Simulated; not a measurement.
## The self-interstitial K_i (8-fold void) in KCl (Fm-3m) at charge +1

Wanted: the geometry of K_i (8-fold void) at charge +1 in KCl (Fm-3m), and the states that it brings. We take a cell of 54 host atoms with 1 K put in.

Program: an electronic-structure code. Level of theory: plane-wave PAW DFT, PBEsol and r2SCAN; relaxation and single points of a defect supercell at fixed charge in a uniform background. Results are calculated unless marked as measured.

### Step 1. The structure

The cell holds 55 atoms: 28 K and 27 Cl. Cell: a = 13.243 Å, b = 13.243 Å, c = 13.243 Å, α = 60.0°, β = 60.0°, γ = 60.0°. It derives from KCl (space group Fm-3m). Nearest the centre at fractional (0.750, 0.083, 0.750): K55 at 0.00 Å, Cl54 at 2.70 Å, K41 at 2.70 Å, K5 at 2.70 Å, Cl40 at 2.70 Å, K37 at 2.70 Å, Cl24 at 2.70 Å, Cl42 at 2.70 Å. The cell carries charge +1.

Structure file:

```xyz
55
Lattice="0.0000 9.3644 9.3644 9.3644 0.0000 9.3644 9.3644 9.3644 0.0000" Properties=species:S:1:pos:R:3 pbc="T T T"
K     0.0000    0.0000    0.0000
Cl    3.1215    3.1215    3.1215
K     3.1215    3.1215    0.0000
Cl    6.2430    6.2430    3.1215
K     6.2430    6.2430    0.0000
Cl    9.3644    9.3644    3.1215
K     3.1215    0.0000    3.1215
Cl    6.2430    3.1215    6.2430
K     6.2430    3.1215    3.1215
Cl    9.3644    6.2430    6.2430
K     9.3644    6.2430    3.1215
Cl   12.4859    9.3644    6.2430
K     6.2430    0.0000    6.2430
Cl    9.3644    3.1215    9.3644
K     9.3644    3.1215    6.2430
Cl   12.4859    6.2430    9.3644
K    12.4859    6.2430    6.2430
Cl   15.6074    9.3644    9.3644
K     0.0000    3.1215    3.1215
Cl    3.1215    6.2430    6.2430
K     3.1215    6.2430    3.1215
Cl    6.2430    9.3644    6.2430
K     6.2430    9.3644    3.1215
Cl    9.3644   12.4859    6.2430
K     3.1215    3.1215    6.2430
Cl    6.2430    6.2430    9.3644
K     6.2430    6.2430    6.2430
Cl    9.3644    9.3644    9.3644
K     9.3644    9.3644    6.2430
Cl   12.4859   12.4859    9.3644
K     6.2430    3.1215    9.3644
Cl    9.3644    6.2430   12.4859
K     9.3644    6.2430    9.3644
Cl   12.4859    9.3644   12.4859
K    12.4859    9.3644    9.3644
Cl   15.6074   12.4859   12.4859
K     0.0000    6.2430    6.2430
Cl    3.1215    9.3644    9.3644
K     3.1215    9.3644    6.2430
Cl    6.2430   12.4859    9.3644
K     6.2430   12.4859    6.2430
Cl    9.3644   15.6074    9.3644
K     3.1215    6.2430    9.3644
Cl    6.2430    9.3644   12.4859
K     6.2430    9.3644    9.3644
Cl    9.3644   12.4859   12.4859
K     9.3644   12.4859    9.3644
Cl   12.4859   15.6074   12.4859
K     6.2430    6.2430   12.4859
Cl    9.3644    9.3644   15.6074
K     9.3644    9.3644   12.4859
Cl   12.4859   12.4859   15.6074
K    12.4859   12.4859   12.4859
Cl   15.6074   15.6074   15.6074
K     7.8037   14.0467    7.8037
```

Known beforehand: the electronic dielectric constant, 2.38, and the static one, 5.25, from a response run on this crystal (DFPT, PBEsol) at that run's own cell.

The cell's shortest repeat is 13.2 Å.

### Step 2. Relaxation, PBEsol

Each atom starts 0.05 Å or so off its site in a random direction: a symmetric start keeps its symmetry, and would miss off-centre moves and Jahn–Teller distortions. Forces are taken at one point at (¼, ¼, ¼). The cell holds 1 electron fewer than the neutral one, with a uniform background that keeps it neutral on the whole.

Input file qp1.relax/input.yaml:

```yaml
crystal:
  lattice:
    - [0.0, 3.12148172, 3.12148172]
    - [3.12148172, 0.0, 3.12148172]
    - [3.12148172, 3.12148172, 0.0]
  atoms:
    - { symbol: K, position: [0.0, 0.0, 0.0] }
    - { symbol: Cl, position: [0.5, 0.5, 0.5] }
  supercell: [3, 3, 3]
  defects: [{ interstitial: { symbol: K, position: [0.75, 0.083333, 0.75] } }]
total_charge: 1
basis:
  ecutwfc: 420
  xc_grid: 2
hamiltonian:
  xc: pbesol
kpoints:
  mp_grid: { grid: [1, 1, 1], shift: [0.25, 0.25, 0.25] }
scf:
  occupations: { method: fixed }
  max_iter: 60
output:
  forces: true
  charged_corrections: { epsilon: 2.38, static_epsilon: 5.25 }
relax:
  f_tol: 0.02
  max_steps: 80
  random_displacement: { amplitude: 0.05, seed: 64 }
checkpoint:
  write: "../qp1.relax.run"
  compress: false
  write_wavefunctions: true
  write_every: 100000
```

Run with:

```
> dft run input.yaml --threads 4 --pin off --max-ram 14131MiB --backend cpu --events-out ev --progress --plain --runs-dir out
```

Numbers of over 12 decimals in the logs are rounded to 6 here.

The program printed:

```text
[... repeated set-up lines and file paths are left out, and long positions are rounded to six places ...]
Engine: dft, aarch64-unknown-linux-gnu
Pseudopotentials: kind: paw
Pseudopotential: K, paw, valence charge 9, recommended cutoff 420 eV (normal), K.paw
Pseudopotential: Cl, paw, valence charge 7, recommended cutoff 420 eV (normal), Cl.paw
Functional definition: PBEsol
  exchange = pbesol_x
  correlation = pbesol_c
Crystal: 55 atoms, lattice volume = 1642.389 Å³
Basis set: ecut = 420 eV, 32143 PW (Γ), exchange–correlation on 180×180×180 points (8 copies of the dense FFT grid, shifted against one another)
Bands: 275, of which v1, the nominal top of the filled ones, is band 220 counted from 1 (219 counted from 0)
Symmetry: 1 space group operations
k-points: 1
Non-local potential: K, projectors of the file, l = 0: 3, l = 1: 2, l = 2: 2
Non-local potential: Cl, projectors of the file, l = 0: 2, l = 1: 2, l = 2: 2
PAW form: soft (Blöchl's): semilocal exchange-correlation on the pseudo side does not see the compensation charge
PAW frozen core: K, regenerated for the run's functional, and the local potential with it (the file was generated under x = pbe(κ = 0.804, μ = 0.219515), c = pbe(β = 0.066725))
PAW frozen core: Cl, regenerated for the run's functional, and the local potential with it (the file was generated under x = pbe(κ = 0.804, μ = 0.219515), c = pbe(β = 0.066725))
PAW one-centre angular grid: K, 110 points (default); XC on 64 Gauss nodes
PAW one-centre angular grid: Cl, 110 points (default); XC on 64 Gauss nodes
Initial density: superposition of atomic densities (neutral atoms scaled as one to the charged cell's electrons: chi_scale 0, normalization atom), corrected by the library's trained network
Initial wavefunctions: pseudopotential atomic-orbital guess
Functional: x = pbesol(κ = 0.804, μ = 0.123457), c = pbesol(β = 0.046)
SCF iter   1: F=—  HF=-71198.615323 eV  |F-HF|=—  |Δ(HF+E_count)|=         —  Δρ=2.74e-3  dr2=2.22e-1  ethr=1.77e-3  ⟨swp⟩=8.0  Hψ=803  notcnv=0  defer=52
preconditioner: auto → Resta (q_TF=auto, 2.191 Å⁻¹)  ε∞=2.6  [insulator: Δε(μ)=4.998 eV  Ē_g=14.371 eV  n_scr=282 (ndim 8)  ℏωp=18.0 eV  f_vac=0.077  ε∞_Penn≈2.6]
SCF iter   2: F=—  HF=-71198.552393 eV  |F-HF|=—  |Δ(HF+E_count)|=   6.29e-2  Δρ=1.08e-3  dr2=2.91e-2  ethr=5.04e-5  ⟨swp⟩=5.0  Hψ=681  notcnv=0  defer=53
SCF iter   3: F=—  HF=-71198.542657 eV  |F-HF|=—  |Δ(HF+E_count)|=   9.74e-3  Δρ=3.90e-4  dr2=2.99e-3  ethr=6.62e-6  ⟨swp⟩=4.0  Hψ=417  notcnv=0  defer=53
SCF iter   4: F=—  HF=-71198.538986 eV  |F-HF|=—  |Δ(HF+E_count)|=   3.67e-3  Δρ=6.81e-5  dr2=9.29e-5  ethr=6.80e-7  ⟨swp⟩=3.0  Hψ=470  notcnv=0  defer=53
SCF iter   5: F=—  HF=-71198.539015 eV  |F-HF|=—  |Δ(HF+E_count)|=   2.86e-5  Δρ=2.31e-5  dr2=1.18e-5  ethr=2.11e-8  ⟨swp⟩=2.0  Hψ=414  notcnv=0  defer=53
SCF iter   6: F=-71198.539019 eV  HF=-71198.539018 eV  |F-HF|=6.86e-7  |Δ(HF+E_count)|=   3.36e-6  Δρ=4.63e-6  dr2=4.72e-7  ethr=2.27e-9  ⟨swp⟩=4.0  Hψ=731  notcnv=0
SCF 1 converged in 6 iterations: F = -71198.539019 eV  dr2 = 4.72e-7
  greatest PAW one-centre occupation: 0.987 electrons in one spin orbital (limit 2), on the K atom at site 54 (counted from 0), in its partial waves of l = 0
relax step   1: F+E_penalty+E_count = -71198.53901868 eV  Δ(F+E_penalty+E_count) = +0.000e0 eV  max|allowed force component| = 1.085e0 eV/Å  Δτ_max = 0.0000 Å  (6 SCF iters, dr2 threshold 1.00e-5 eV, accepted)
[... the SCF cycles and remarks between the steps are left out from here to the last step ...]
relax step   2: F+E_penalty+E_count = -71199.60768850 eV  Δ(F+E_penalty+E_count) = -1.069e0 eV  max|allowed force component| = 4.777e-1 eV/Å  Δτ_max = 0.1950 Å  (5 SCF iters, dr2 threshold 7.35e-5 eV, accepted)
relax step   3: F+E_penalty+E_count = -71200.01349788 eV  Δ(F+E_penalty+E_count) = -4.058e-1 eV  max|allowed force component| = 1.119e-1 eV/Å  Δτ_max = 0.2000 Å  (5 SCF iters, dr2 threshold 1.43e-5 eV, accepted)
relax step   4: F+E_penalty+E_count = -71200.04331022 eV  Δ(F+E_penalty+E_count) = -2.981e-2 eV  max|allowed force component| = 6.149e-3 eV/Å  Δτ_max = 0.0764 Å  (6 SCF iters, dr2 threshold 7.83e-7 eV, accepted)
iter 1 solved again at ethr=1.10e-11 eV; its pass at ethr=3.10e-3 eV (dr2=4.83e-8 eV) is discarded
SCF iter   1: F=—  HF=-71200.043271 eV  |F-HF|=—  |Δ(HF+E_count)|=         —  Δρ=1.69e-6  dr2=4.95e-8  ethr=1.10e-11  ⟨swp⟩=2.0  Hψ=721  notcnv=0  defer=53
SCF iter   2: F=-71200.043310 eV  HF=-71200.043310 eV  |F-HF|=2.43e-8  |Δ(HF+E_count)|=   3.95e-5  Δρ=8.77e-7  dr2=1.43e-8  ethr=1.10e-11  ⟨swp⟩=4.0  Hψ=805  notcnv=0
SCF 5 converged in 2 iterations: F = -71200.043310 eV  dr2 = 1.43e-8
relax step   5: F+E_penalty+E_count = -71200.04331023 eV  Δ(F+E_penalty+E_count) = -1.365e-8 eV  max|allowed force component| = 6.150e-3 eV/Å  Δτ_max = 0.0000 Å  (2 SCF iters, accepted)
NSCF: frozen V_eff on 1 k-points
the band table was solved once a step of the walk had ended and its energy, with any forces and stress, was formed, with the checks that follow a solve (1274 applications of the Hamiltonian). They found nothing against the state; [...]
SCF converged after 2 iterations
Free energy (F): -71200.043310 eV
Harris-Foulkes:  -71200.043310 eV  (|F-HF|=2.43e-8)
Internal energy: -71200.043310 eV  (E = F + TS)
E sigma→0 (E₀):  -71200.043310 eV
Fermi energy:    1.123375 eV
--- Per-component energies (eV) ---
  E_band       = -3523.917313
  E_kinetic    = 11471.691575
  E_local      = -22730.405387  (includes V_loc(G=0)·N_el)
  E_nonlocal   = 1159.155950
  E_hartree    = 7601.202588
  E_xc         = -6611.013587
  E_vxc        = -7875.969292  (∫ρ·V_xc dr)
  E_paw        = -38660.079818  (= ΣΔE_a)
  E_vpaw       = -750.798921  (= ΣTr[D̂ρ^β])
  E_aug_tail   = 0.002430  (compensation charges beyond the density's cutoff)
  E_ewald      = -23435.735512
  E_core_change = 5.138451  (= ΣΔE_core)
  E_smearing   = -0.000000  (= −TS)
  E_closure    = -0.000000  (closes the sum)
  E_deformation_potential = 10.407589  (in the stress; not in F)
  Σ components = -71200.043310   (vs F -71200.043310, Δ=0.00e0)
--- Forces (eV/Å), atoms counted from 1 ---
  atom   1  K      0.00000178    -0.00088506     0.00025825
  atom   2  Cl    -0.00050964     0.00032489    -0.00054407
  [... 2 atoms left out ...]
  atom   5  K     -0.00421744     0.00527766     0.00421191
  [... 18 atoms left out ...]
  atom  24  Cl    -0.00078560     0.00012294     0.00063982
  [... 11 atoms left out ...]
  atom  36  Cl    -0.00043872    -0.00108906    -0.00218475
  atom  37  K      0.00480121     0.00607758    -0.00395390
  [... 2 atoms left out ...]
  atom  40  Cl     0.00099432     0.00130335    -0.00151971
  atom  41  K     -0.00535675    -0.00601284    -0.00581823
  atom  42  Cl    -0.00127077    -0.00005746    -0.00152129
  [... 4 atoms left out ...]
  atom  47  K      0.00425650    -0.00490309     0.00615038
  [... 6 atoms left out ...]
  atom  54  Cl     0.00089952     0.00084282     0.00260413
  atom  55  K     -0.00050189    -0.00137212    -0.00162081
  max |Σ_I F_I| component: 6.04e-6 eV/Å
--- Charged-cell corrections in eV (Makov–Payne, q = +1.000 e, ε = 5.250) ---
  F (periodic)     = -71200.043310  (uncorrected; the corrections below are reported, never added to it)
  E_corr1          = +0.335720  (monopole, q²α_M/2εL)
  F Makov-Payne    = -71199.707591  (F + E_corr1; no measured alignment; for a localised charge, not one spread in a band: unchecked)
  no potential alignment in this run, which stands beside a crystal: run the host's input off dft write-host-input, and read the two finished runs by dft place-levels (neither reads a slab, a wire or a sheet, whose cell leaves a vacuum)
--- Band table (eV) ---
  k-point 0: bands = ["-26.8206", "-26.3853", "-26.3832", "-26.3828", [... 267 left out ...] "9.5534", "9.6359", "9.6378", "9.6663"]
--- Relaxed structure (5 steps of the walk, 5 accepted, 0 SCFs on fresh bases) ---
  F+E_penalty+E_count = -71200.04331023 eV   max|allowed force component| = 6.150e-3 eV/Å
  atoms:
    - { symbol: K, position: [0.003052, -0.000869, 0.002812] }
    - { symbol: Cl, position: [0.167462, 0.166652, 0.167026] }
    [... 2 atoms left out ...]
    - { symbol: K, position: [0.040528, -0.012854, 0.653006] }
    [... 18 atoms left out ...]
    - { symbol: Cl, position: [0.491419, 0.170075, 0.836318] }
    [... 11 atoms left out ...]
    - { symbol: Cl, position: [0.497352, 0.830745, 0.836324] }
    - { symbol: K, position: [0.653235, -0.012882, 0.039994] }
    [... 2 atoms left out ...]
    - { symbol: Cl, position: [0.836715, 0.170168, 0.490766] }
    - { symbol: K, position: [0.653729, -0.013125, 0.653272] }
    - { symbol: Cl, position: [0.836567, 0.170448, 0.836138] }
    [... 4 atoms left out ...]
    - { symbol: K, position: [0.653455, 0.373974, 0.653328] }
    [... 6 atoms left out ...]
    - { symbol: Cl, position: [0.836328, 0.824706, 0.836229] }
    - { symbol: K, position: [0.750514, 0.083770, 0.749810] }
```

The job ended after 69 s (4 threads of Arm Neoverse V2, shared host; peak memory 2.6 GiB; 4.4 min of CPU time).

Step by step:

```csv
step,energy less that of the first step (eV),largest force component (eV/Å)
1,0.0000,1.0845
2,-1.0687,0.4777
3,-1.4745,0.1119
4,-1.5043,0.0061
5,-1.5043,0.0062
```

The atoms that moved most (Å, from the sites as typed, ahead of the random displacement, the mean shift of all atoms taken out):

```csv
atom,dx,dy,dz,length
K5,-0.251,0.250,0.253,0.436
K47,0.253,-0.250,0.251,0.435
K37,0.251,0.248,-0.253,0.434
K41,-0.251,-0.248,-0.250,0.433
Cl42,0.059,0.055,0.059,0.100
Cl40,-0.057,-0.056,0.058,0.099
Cl54,-0.057,0.054,-0.059,0.098
Cl24,0.057,-0.054,-0.055,0.095
```

The largest force component ends at 0.0062 eV/Å, within the tolerance of 0.02 eV/Å. The energy fell by 1.50 eV, counted from the randomly displaced start.

Neighbours of K55 at the end:

```csv
atom,distance (Å)
Cl40,2.801
Cl42,2.801
Cl54,2.801
Cl24,2.802
K5,3.136
K37,3.138
K47,3.138
K41,3.138
```

(Continued in part 2 of 2.)

[Logs are printed without paths, hosts, clocks, repeated set-up lines and the standing remarks that a program may print on its own settings, such as how far it seeks lower states.]

[Hosts, paths, dates, database ids (printed as entryN), source tags and the programs' standing remarks are cut or masked in the printed files.]

[A defect's name tells the site on which it was built; relaxed atoms can leave that site.]

[For some hosts the program warned that the k-mesh of the response run may be too coarse for force constants and the static dielectric constant; such warnings are not shown here.]
